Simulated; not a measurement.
# NaCl (Fm-3m), small polaron or free hole, part 2 of 2

Question: is an added hole in NaCl (Fm-3m) a free carrier or a small polaron? The trial puts it on a pair of Cl atoms pulled together. The model is a cell of 128 host atoms; several levels of theory are compared, with their cost.

Plane-wave PAW DFT, PBE0; relaxation of all atoms of a supercell at fixed charge in a uniform background; PAW set soft_1.

So far. Step 4 (States in the gap, PBE0): Under PBE0 at the zone centre alone, the highest filled state is spin down, spread over 58 of 128 atoms, and the lowest empty one, 2.20 eV above it, is spin down, spread over 2 of 128 atoms. Step 4 (States in the gap, PBE0): Uncorrected and at zero smearing, the relaxed cell lies 0.37 eV below the carrier in the undistorted cell.

In doubt: a hybrid run on one k-point (step 4), which bears on gaps, levels and energies.

**5. Placing the level against the band edges**

A charged cell interacts with its images and has another zero of potential than the host, so place-levels corrects and aligns it with a run of the defect-free crystal.

The input, levels.hyb.yaml:

```yaml
host:
  run: host.hyb.run
states: [qp1_M1_trap.hyb.run, q0_ideal.hyb.run, q0_M2_trap.hyb.run]
geometry_from:
  qp1_M1_trap.hyb.run: qp1_M1_trap.hrelax.run
  q0_ideal.hyb.run: q0_ideal.hrelax.run
  q0_M2_trap.hyb.run: q0_M2_trap.hrelax.run
chemical_potentials: {}
```

Command:

```sh
dft place-levels levels.hyb.yaml -- --threads 10 --pin off --max-ram 65945MiB
```

Run time: 0.27 s. Hardware: 10 threads of AMD EPYC 7R13 (Zen 3), shared host.

Counted from the neutral cell, this state lies 0.24 eV below a free hole at the valence top.

**6. Koopmans check**

With the atoms held, the hole is filled again. If the energy is linear in the filling of the trapped state, its one-particle level equals the difference of the two total energies; the miss tells whether the cure for self-interaction is too weak or too strong.

The input, vertical.hyb.yaml:

```yaml
host:
  run: host.hyb.run
states: [qp1_M1_trap.hyb.run, q0_ideal.hyb.run, q0_M2_trap.hyb.run]
geometry_from:
  qp1_M1_trap.hyb.run: qp1_M1_trap.hrelax.run
  q0_ideal.hyb.run: q0_ideal.hrelax.run
  q0_M2_trap.hyb.run: q0_M2_trap.hrelax.run
  qp1_M1_trap.hyb.at_q0.run: qp1_M1_trap.hrelax.run
chemical_potentials: {}
epsilon: 2.56
static_epsilon: 6.02
vertical:
  - { from: qp1_M1_trap.hyb.run, to: qp1_M1_trap.hyb.at_q0.run, alignment: { sites: { defect_position: [0.25, 0.625, 0.375] } } }
```

Command:

```sh
dft place-levels vertical.hyb.yaml -- --threads 10 --pin off --max-ram 65945MiB
```

Run time: 0.44 s. Hardware: 10 threads.

For the trial state:

```tsv
vertical level from total energies (eV)	its correction (eV)	one-particle level at charge +1 (eV)	at charge 0 (eV)
2.52	0.09	1.74	3.29
```

All above the valence top and corrected for the images. The level at charge +1 misses the vertical level by 0.78 eV.

**7. Relaxing again with PBEsol**

As a control, the same structure relaxes without exact exchange or U. The start is the structure of PBE0.

The input, qp1_M1_trap.semirelax/input.yaml:

```yaml
crystal:
  checkpoint: "../qp1_M1_trap.hrelax.run"
  host: checkpoint
total_charge: 1
basis:
  ecutwfc: 420
  xc_grid: 2
hamiltonian:
  xc: pbesol
  pseudopotentials: { kind: paw, paw: { folder: soft_1 }, xc_functional: pbe }
kpoints:
  mp_grid: { grid: [1, 1, 1] }
magnetization:
  spin_polarized: true
  initial_magnetization: 1
  spin_locking: { lock_magnetization: hard }
scf:
  occupations: { method: fermi_dirac, width: 0.01 }
  max_iter: 60
output:
  forces: true
  charged_corrections:
    epsilon: 2.56
    static_epsilon: 6.02
    defect_position: [0.25, 0.625, 0.375]
relax:
  f_tol: 0.02
  max_steps: 60
  escape_saddle: false
checkpoint:
  read: "../qp1_M1_trap.hrelax.run"
  write: "../qp1_M1_trap.semirelax.run"
  compress: false
  write_wavefunctions: true
  write_every: 100000
```

Command:

```sh
dft run input.yaml --threads 10 --pin off --max-ram 65945MiB --backend cuda --events-out ev --progress --plain --runs-dir out
```

Wall time 14 s (1 × NVIDIA H100 80GB HBM3 with 10 threads); peak memory 3.6 GiB; 37 s of CPU time.

The relaxation took 6 steps and gained 0.50 eV.

From the single point at the end of this step. The sizes of the moments in the atoms' spheres add to about 0.9 μB, shared by more than 30 atoms in effect: the carrier has spread out.

No level is given here: the program refused to align this charged cell with the host.

**8. Atoms held, PBE0 (α = 0.15)**

With the atoms held, the share of exact exchange is changed, to see how the carrier and its level follow it.

The input, qp1_M1_trap.hyb2/input.yaml:

```yaml
crystal:
  checkpoint: "../qp1_M1_trap.hrelax.run"
  host: checkpoint
total_charge: 1
basis:
  ecutwfc: 420
  xc_grid: 2
hamiltonian:
  xc: { preset: pbe0, exx: 0.15 }
  pseudopotentials: { kind: paw, paw: { folder: soft_1 } }
kpoints:
  mp_grid: { grid: [1, 1, 1] }
magnetization:
  spin_polarized: true
  initial_magnetization: 1
  spin_locking: { lock_magnetization: hard }
scf:
  occupations: { method: fixed }
  max_iter: 60
output:
  forces: true
  charged_corrections:
    epsilon: 2.56
    static_epsilon: 6.02
    defect_position: [0.25, 0.625, 0.375]
  eigenvalues: true
  eigenstates: { localisation: true }
  populations: true
  efg: {}
  write_density: true
  write_potential: true
  volumetric_format: npy
checkpoint:
  read: "../qp1_M1_trap.hrelax.run"
  write: "../qp1_M1_trap.hyb2.run"
  compress: false
  write_wavefunctions: true
  write_every: 100000
```

Run time: 44 s. Hardware: 1 × NVIDIA H100 80GB HBM3 with 10 threads; peak memory 3.7 GiB.

Largest moments: 0.41 μB on Cl52, 0.41 μB on Cl20 and 0.00 μB on Cl116. The sizes of the moments in the atoms' spheres add to about 0.9 μB, shared by 2.2 atoms in effect, 96 % of it within 3.2 Å of the largest: the carrier is localised at or next to the trial site.

The energy against the free carrier goes from -0.24 eV (PBE0) to 0.20 eV, and the gap from 7.29 to 6.44 eV.

**9. All levels of theory side by side**

```tsv
level of theory	atoms	gap (eV)	atoms that share the moment	localised	energy against the free hole (eV)	Koopmans miss (eV)	time for the trial state
PBE0 †	relaxed	7.29	2.1	yes	-0.24	-0.78	3.6 min
PBEsol	relaxed	-	more than 30	no	-	-	25 s
PBE0 (α = 0.15) †	held	6.44	2.2	yes	0.20	-1.17	44 s
```

† Here the hybrid relaxation or its single point carries a warning about the state that it reached (a narrow gap in its semilocal warm-up or between frontier levels), so a lower state with the carrier may exist.

**10. What came out**

| Quantity | Value |
| --- | --- |
| carrier localised (PBEsol) | no |
| state found, lowest state in doubt (PBE0) | localised |

What this shows: With PBE0 the hole is localised, shared by Cl52 and Cl20, and lies 0.24 eV below the free carrier: bound at this level, by a margin within the error of sampling and correction. The hybrid relaxation or its single point carries a warning about the state that it reached (a narrow gap in its semilocal warm-up or between frontier levels), so a lower state with the carrier may exist; the numbers describe the state found. The hole binds Cl52 and Cl20 into a pair, 3.96 Å apart without it and 2.69 Å with it (PBE0). The answer hangs on the method: localised after relaxing with PBE0, spread with PBEsol. Semilocal functionals favour spread carriers, so their answer alone decides nothing. None of the 2 settings checked meets the Koopmans condition; the smallest miss is 0.78 eV (PBE0), in the direction of too weak a cure for self-interaction, so trapping is likely understated there. A relaxation step took 22 s with PBE0 and 2.4 s with PBEsol. The point with the carrier in the undistorted cell ran without the search for lower states. One trial site was relaxed, so another site or form can lie lower. What this leaves open: no wide search over starts, one cell size, no temperature.

[Logs are printed without paths, hosts, clocks, repeated set-up lines and the standing remarks that a program may print on its own settings, such as how far it seeks lower states.]

[Hosts, paths, dates, database ids (printed as entryN), source tags and the programs' standing remarks are cut or masked in the printed files.]

[For some hosts the program warned that the k-mesh of the response run may be too coarse for force constants and the static dielectric constant; such warnings are not shown here.]
